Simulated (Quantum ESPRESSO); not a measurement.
# TePb (Fm-3m): thermal conductivity from displaced supercells

Wanted: κ(T) of TePb with its sensitivity to mesh, solver and scattering.

Measurements to reproduce:
- thermal conductivity 2.4 W/m/K near room temperature (given in “Ultralow thermal conductivity from transverse acoustic phonon suppression in distorted crystalline \alpha-MgAgSb”, 2020, arxiv:2001.07070)
- thermal conductivity 2.4 W/m/K near room temperature (given in “Ultralow thermal conductivity from transverse acoustic phonon suppression in distorted crystalline α-MgAgSb”, 2020, pmc:7029039)

Method: DFT PBE, scalar-relativistic, plane waves, GBRV ultrasoft pseudopotentials, in Quantum ESPRESSO 7.5.

**What experiment says.**

“Correlated local dipoles in PbTe” (2017, arxiv:1709.02863) reports for PbTe, rocksalt, by single-crystal x-ray diffraction (melt-grown single-crystal fragment, about 42 um across, 125 K): lattice constant a (cubic lattice constant a at 125 K) 6.4397 ± 0.0001 Å.

“Lattice Properties of PbX (X = S, Se, Te): Experimental Studies and ab initio Calculations Including Spin-Orbit Effects” (2008, arxiv:0808.3152) quotes from earlier work for PbTe, rock salt (bulk crystal, 5 K): infrared mode (TO at Gamma) 18 cm⁻¹ [soft, strongly anharmonic mode near a ferroelectric instability].

## Step 1: The starting structure

It takes space group Fm-3m (No. 225, cubic). Conventional cell: a = 6.462 Å, b = 6.462 Å, c = 6.462 Å, α = 90.00°, β = 90.00°, γ = 90.00°. Nearest to Te lie 6 Pb at 3.23 Å. Nearest to Pb lie 6 Te at 3.23 Å. Farther neighbours and most contacts between anions are not listed.

Structure file:

```cif
data_structure
_symmetry_space_group_name_H-M 'Fm-3m'
_symmetry_Int_Tables_number 225
_cell_length_a 6.4620
_cell_length_b 6.4620
_cell_length_c 6.4620
_cell_angle_alpha 90.000
_cell_angle_beta 90.000
_cell_angle_gamma 90.000
_cell_volume 269.84
loop_
_atom_site_label
_atom_site_type_symbol
_atom_site_symmetry_multiplicity
_atom_site_Wyckoff_symbol
_atom_site_fract_x
_atom_site_fract_y
_atom_site_fract_z
_atom_site_occupancy
Te1 Te 4 b 0.50000 0.00000 0.00000 1
Pb1 Pb 4 a 0.00000 0.00000 0.00000 1
```

## Step 2: Probe on a coarse mesh

Before spending time, one coarse run tells the gap and the pressure of the starting cell.

probe.in reads:

```
 &control
    calculation='scf',
    prefix='x',
    outdir='./tmp',
    pseudo_dir='./pseudo',
    tprnfor=.true.,
    tstress=.true.,
    verbosity='high',
 /
 &system
    ibrav=0,
    nat=2,
    ntyp=2,
    ecutwfc=40.0,
    ecutrho=240.0,
    occupations='smearing',
    smearing='gaussian',
    degauss=0.01,
 /
 &electrons
    conv_thr=1.0d-07,
    mixing_beta=0.7,
    electron_maxstep=100,
 /
ATOMIC_SPECIES
 Te    127.6000  Te.upf
 Pb    207.2000  Pb.upf
CELL_PARAMETERS angstrom
     0.000000000    3.231000000    3.231000000
     3.231000000    0.000000000    3.231000000
     3.231000000    3.231000000    0.000000000
ATOMIC_POSITIONS crystal
 Te     0.500000000   0.500000000   0.500000000
 Pb     0.000000000   0.000000000   0.000000000
K_POINTS automatic
 6 6 6 0 0 0
```

On the command line:

```bash
OMP_NUM_THREADS=1 mpirun -n 8 pw.x -nk 8 -in probe.in > probe.out
```

The program printed:

```text
Program PWSCF v.7.5

     This program is part of the open-source Quantum ESPRESSO suite
     for quantum simulation of materials; please cite
         "P. Giannozzi et al., J. Phys.:Condens. Matter 21 395502 (2009);
         "P. Giannozzi et al., J. Phys.:Condens. Matter 29 465901 (2017);
         "P. Giannozzi et al., J. Chem. Phys. 152 154105 (2020);
     in publications or presentations arising from this work. More details at

     Message from routine setup:
     using ibrav=0 with symmetry is DISCOURAGED, use correct ibrav instead

     G-vector sticks info
     --------------------
     sticks:   dense  smooth     PW     G-vecs:    dense   smooth      PW
     Sum        1237     823    253                28571    15593    2637

     Using Slab Decomposition

     bravais-lattice index     =            0
     lattice parameter (alat)  =       8.6348  a.u.
     unit-cell volume          =     455.2369 (a.u.)^3
     number of atoms/cell      =            2
     number of atomic types    =            2
     number of electrons       =        20.00
     number of Kohn-Sham states=           14
     kinetic-energy cutoff     =      40.0000  Ry
     charge density cutoff     =     240.0000  Ry
     scf convergence threshold =      1.0E-07
     mixing beta               =       0.7000
     number of iterations used =            8  plain     mixing
     Exchange-correlation= SLA  PW   PBE  PBE
                           (   1   4   3   4   0   0   0)

     celldm(1)=   8.634771  celldm(2)=   0.000000  celldm(3)=   0.000000
     celldm(4)=   0.000000  celldm(5)=   0.000000  celldm(6)=   0.000000

     crystal axes: (cart. coord. in units of alat)
               a(1) = (   0.000000   0.707107   0.707107 )
               a(2) = (   0.707107   0.000000   0.707107 )
               a(3) = (   0.707107   0.707107   0.000000 )

     reciprocal axes: (cart. coord. in units 2 pi/alat)
               b(1) = ( -0.707107  0.707107  0.707107 )
               b(2) = (  0.707107 -0.707107  0.707107 )
               b(3) = (  0.707107  0.707107 -0.707107 )

     PseudoPot. # 1 for Te read from file:
     ./pseudo/Te.upf
     Pseudo is Ultrasoft + core correction, Zval =  6.0
     Using radial grid of  891 points,  5 beta functions with:
                l(1) =   0
                l(2) =   0
                l(3) =   1
                l(4) =   1
                l(5) =   2
     Q(r) pseudized with  6 coefficients,  rinner =    1.800   1.800   1.800
                                                       1.800   1.800

     PseudoPot. # 2 for Pb read from file:
     ./pseudo/Pb.upf
     Pseudo is Ultrasoft + core correction, Zval = 14.0
     Using radial grid of  899 points,  6 beta functions with:
                l(1) =   0
                l(2) =   0
                l(3) =   1
                l(4) =   1
                l(5) =   2
                l(6) =   2
     Q(r) pseudized with  6 coefficients,  rinner =    1.000   1.000   1.000
                                                       1.000   1.000

     atomic species   valence    mass     pseudopotential
     Te                6.00   127.60000     Te( 1.00)
     Pb               14.00   207.20000     Pb( 1.00)

     48 Sym. Ops., with inversion, found

                                    s                        frac. trans.

      isym =  1     identity

 cryst.   s( 1) = (     1          0          0      )
                  (     0          1          0      )
                  (     0          0          1      )

 cart.    s( 1) = (  1.0000000 -0.0000000  0.0000000 )
                  ( -0.0000000  1.0000000  0.0000000 )
                  ( -0.0000000  0.0000000  1.0000000 )

      isym =  2     180 deg rotation - cart. axis [0,0,1]

 cryst.   s( 2) = (     0          1         -1      )
                  (     1          0         -1      )
                  (     0          0         -1      )

 cart.    s( 2) = ( -1.0000000  0.0000000  0.0000000 )
                  (  0.0000000 -1.0000000  0.0000000 )
                  (  0.0000000 -0.0000000  1.0000000 )

      isym =  3     180 deg rotation - cart. axis [0,1,0]

 cryst.   s( 3) = (     0         -1          1      )
                  (     0         -1          0      )
                  (     1         -1          0      )

 cart.    s( 3) = ( -1.0000000 -0.0000000 -0.0000000 )
                  (  0.0000000  1.0000000 -0.0000000 )
                  (  0.0000000  0.0000000 -1.0000000 )

      isym =  4     180 deg rotation - cart. axis [1,0,0]

 cryst.   s( 4) = (    -1          0          0      )
                  (    -1          0          1      )
                  (    -1          1          0      )

 cart.    s( 4) = (  1.0000000  0.0000000 -0.0000000 )
                  ( -0.0000000 -1.0000000 -0.0000000 )
                  ( -0.0000000 -0.0000000 -1.0000000 )

      isym =  5     180 deg rotation - cart. axis [1,1,0]

 cryst.   s( 5) = (    -1          0          1      )
[...]
cart.    s( 5) = ( -0.0000000  1.0000000 -0.0000000 )
[...]
isym =  6     180 deg rotation - cart. axis [1,-1,0]

 cryst.   s( 6) = (     0         -1          0      )
[...]
cart.    s( 6) = (  0.0000000 -1.0000000 -0.0000000 )
[...]
isym =  7      90 deg rotation - cart. axis [0,0,-1]

 cryst.   s( 7) = (     0          1          0      )
[...]
cart.    s( 7) = (  0.0000000  1.0000000  0.0000000 )
[...]
isym =  8      90 deg rotation - cart. axis [0,0,1]

 cryst.   s( 8) = (     1          0         -1      )
[...]
cart.    s( 8) = ( -0.0000000 -1.0000000  0.0000000 )
[...]
isym =  9     180 deg rotation - cart. axis [1,0,1]

 cryst.   s( 9) = (    -1          1          0      )
[...]
cart.    s( 9) = (  0.0000000  0.0000000  1.0000000 )
[...]
isym = 10     180 deg rotation - cart. axis [-1,0,1]

 cryst.   s(10) = (     0          0         -1      )
[...]
cart.    s(10) = ( -0.0000000  0.0000000 -1.0000000 )
[...]
isym = 11      90 deg rotation - cart. axis [0,1,0]

 cryst.   s(11) = (     0          0          1      )
[...]
cart.    s(11) = ( -0.0000000 -0.0000000  1.0000000 )
[...]
isym = 12      90 deg rotation - cart. axis [0,-1,0]

 cryst.   s(12) = (     1         -1          0      )
[...]
cart.    s(12) = (  0.0000000 -0.0000000 -1.0000000 )
[...]
5.6957   7.1225   9.2267  11.7138  11.7138  12.0921

     occupation numbers
     1.0000   1.0000   1.0000   1.0000   1.0000   1.0000   1.0000   1.0000
     1.0000   1.0000   0.0000   0.0000   0.0000   0.0000

          k = 0.3536 0.1179-0.1179 (  1955 PWs)   bands (ev):

    -9.2841  -9.2631  -9.2564  -9.2430  -9.2401  -3.7329   0.1883   5.5328
     5.6049   6.2708   9.6823  10.9148  11.0465  12.3547

     occupation numbers
     1.0000   1.0000   1.0000   1.0000   1.0000   1.0000   1.0000   1.0000
     1.0000   1.0000   0.0000   0.0000   0.0000   0.0000

          k =-0.2357-0.4714 0.4714 (  1942 PWs)   bands (ev):

    -9.2873  -9.2700  -9.2512  -9.2404  -9.2354  -3.0774  -0.8367   5.1399
     5.8155   6.1925   9.6533   9.9028  10.7201  13.8084

     occupation numbers
     1.0000   1.0000   1.0000   1.0000   1.0000   1.0000   1.0000   1.0000
     1.0000   1.0000   0.0000   0.0000   0.0000   0.0000

          k =-0.1179-0.3536 0.3536 (  1943 PWs)   bands (ev):

    -9.2803  -9.2734  -9.2496  -9.2405  -9.2401  -3.2620  -0.6294   4.8002
     6.4303   6.9217   8.9268   9.0908  11.4078  14.3735

     occupation numbers
     1.0000   1.0000   1.0000   1.0000   1.0000   1.0000   1.0000   1.0000
     1.0000   1.0000   0.0000   0.0000   0.0000   0.0000

          k = 0.0000-0.2357 0.2357 (  1943 PWs)   bands (ev):

[...]
occupation numbers
[...]
k = 0.4714 0.0000-0.0000 (  1948 PWs)   bands (ev):

[...]
occupation numbers
[...]
k =-0.1179-0.5893 0.5893 (  1941 PWs)   bands (ev):

[...]
occupation numbers
[...]
k =-0.0000-0.4714 0.4714 (  1935 PWs)   bands (ev):

[...]
occupation numbers
[...]
k =-0.7071 0.0000 0.0000 (  1964 PWs)   bands (ev):

    -9.3240  -9.2647  -9.2518  -9.2288  -9.2288  -2.8728   0.1590   2.9723
[...]
occupation numbers
     1.0000   1.0000   1.0000   1.0000   1.0000   1.0000   1.0000   1.0000
[...]
k =-0.2357-0.4714 0.7071 (  1938 PWs)   bands (ev):

    -9.2949  -9.2642  -9.2546  -9.2391  -9.2359  -3.2043  -0.3274   4.4456
[...]
occupation numbers
     1.0000   1.0000   1.0000   1.0000   1.0000   1.0000   1.0000   1.0000
     1.0000   1.0000   0.0000   0.0000   0.0000   0.0000

          k =-0.1179-0.3536 0.5893 (  1944 PWs)   bands (ev):

    -9.2983  -9.2666  -9.2474  -9.2451  -9.2322  -2.8247  -0.7047   4.1516
     4.2623   7.0521   8.9471  11.9843  12.2899  14.1121

     occupation numbers
     1.0000   1.0000   1.0000   1.0000   1.0000   1.0000   1.0000   1.0000
     1.0000   1.0000   0.0000   0.0000   0.0000   0.0000

          k =-0.7071 0.2357 0.0000 (  1940 PWs)   bands (ev):

    -9.3113  -9.2598  -9.2561  -9.2381  -9.2288  -2.7587  -0.3680   3.3060
     4.1269   6.2108  10.2692  11.7610  13.4452  13.5700

     occupation numbers
     1.0000   1.0000   1.0000   1.0000   1.0000   1.0000   1.0000   1.0000
     1.0000   1.0000   0.0000   0.0000   0.0000   0.0000

     the Fermi energy is     7.8324 ev

!    total energy              =    -190.71510700 Ry
     estimated scf accuracy    <          5.5E-09 Ry
     smearing contrib. (-TS)   =      -0.00000025 Ry
     internal energy E=F+TS    =    -190.71510674 Ry

     The total energy is F=E-TS. E is the sum of the following terms:
     one-electron contribution =     -45.93363328 Ry
     hartree contribution      =      35.15605974 Ry
     xc contribution           =     -77.83932309 Ry
     ewald contribution        =    -102.09821012 Ry

     convergence has been achieved in   7 iterations

     negative rho (up, down):  1.601E-02 0.000E+00

     Forces acting on atoms (cartesian axes, Ry/au):

     atom    1 type  1   force =     0.00000000    0.00000000   -0.00000000
     atom    2 type  2   force =    -0.00000000   -0.00000000    0.00000000
     The non-local contrib.  to forces
     atom    1 type  1   force =     0.00000000    0.00000000   -0.00000000
     atom    2 type  2   force =     0.00000000    0.00000000   -0.00000000
     The ionic contribution  to forces
     atom    1 type  1   force =    -0.00000000    0.00000000   -0.00000000
     atom    2 type  2   force =    -0.00000000   -0.00000000   -0.00000000
     The local contribution  to forces
     atom    1 type  1   force =     0.00000000    0.00000000   -0.00000000
     atom    2 type  2   force =     0.00000000    0.00000000    0.00000000
     The core correction contribution to forces
     atom    1 type  1   force =     0.00000000   -0.00000000    0.00000000
     atom    2 type  2   force =     0.00000000    0.00000000    0.00000000
     The Hubbard contrib.    to forces
     atom    1 type  1   force =     0.00000000    0.00000000    0.00000000
     atom    2 type  2   force =     0.00000000    0.00000000    0.00000000
     The SCF correction term to forces
     atom    1 type  1   force =    -0.00000000    0.00000000    0.00000000
     atom    2 type  2   force =     0.00000000   -0.00000000   -0.00000000

     Total force =     0.000000     Total SCF correction =     0.000000

     Computing stress (Cartesian axis) and pressure

     negative rho (up, down):  1.601E-02 0.000E+00
          total   stress  (Ry/bohr**3)                   (kbar)     P=       20.16
   0.00013702  -0.00000000   0.00000000           20.16       -0.00        0.00
  -0.00000000   0.00013702   0.00000000           -0.00       20.16        0.00
   0.00000000   0.00000000   0.00013702            0.00        0.00       20.16

     kinetic stress (kbar)   6568.22      0.00      0.00
                                0.00   6568.22     -0.00
                                0.00     -0.00   6568.22

     local   stress (kbar)   3819.18     -0.00      0.00
                               -0.00   3819.18     -0.00
                                0.00     -0.00   3819.18

     nonloc. stress (kbar)    440.95     -0.00     -0.00
                               -0.00    440.95      0.00
                               -0.00     -0.00    440.95

     hartree stress (kbar)   3786.77      0.00     -0.00
                                0.00   3786.77      0.00
                               -0.00      0.00   3786.77

     exc-cor stress (kbar)  15472.35     -0.00      0.00
                               -0.00  15472.35      0.00
                                0.00      0.00  15472.35

     corecor stress (kbar) -19069.99     -0.00      0.00
                               -0.00 -19069.99     -0.00
                                0.00     -0.00 -19069.99

     ewald   stress (kbar) -10997.33      0.00      0.00
                                0.00 -10997.33      0.00
                                0.00      0.00 -10997.33

     hubbard stress (kbar)      0.00      0.00      0.00
                                0.00      0.00      0.00
                                0.00      0.00      0.00

     DFT-D   stress (kbar)      0.00      0.00      0.00
[...]
XDM     stress (kbar)      0.00      0.00      0.00
[...]
dft-nl  stress (kbar)      0.00      0.00      0.00
                                0.00      0.00      0.00
                                0.00      0.00      0.00

     TS-vdW  stress (kbar)      0.00      0.00      0.00
                                0.00      0.00      0.00
                                0.00      0.00      0.00

     MDB     stress (kbar)      0.00      0.00      0.00
                                0.00      0.00      0.00
                                0.00      0.00      0.00

     3D-RISM stress (kbar)      0.00      0.00      0.00
                                0.00      0.00      0.00
                                0.00      0.00      0.00

     Writing all to output data dir ./tmp/x.save/ :
     XML data file, charge density, pseudopotentials, collected wavefunctions

   JOB DONE.
```

The job ended after 2.9 s (8 MPI ranks of Arm Neoverse V1, shared host; 22 s of CPU time).

This step gave:

| Item | Value |
| --- | --- |
| volume per atom | 33.73 Å³ |
| pressure | 2.016 GPa |
| gap on the k-mesh | 0.7052 eV |

The start is under 2.0 GPa at this level and looks like an insulator or semiconductor on this mesh.

[end of part 1 of 5]

[Logs are printed without paths, hosts, clocks, repeated set-up lines and the standing remarks that a program may print on its own settings, such as how far it seeks lower states.]

[Hosts, paths, dates, database ids (printed as entryN), source tags and the programs' standing remarks are cut or masked in the printed files.]

[A step with changed settings may run another functional than the one named; its input shows which.]

[Of the runs on displaced cells, only some may be shown.]
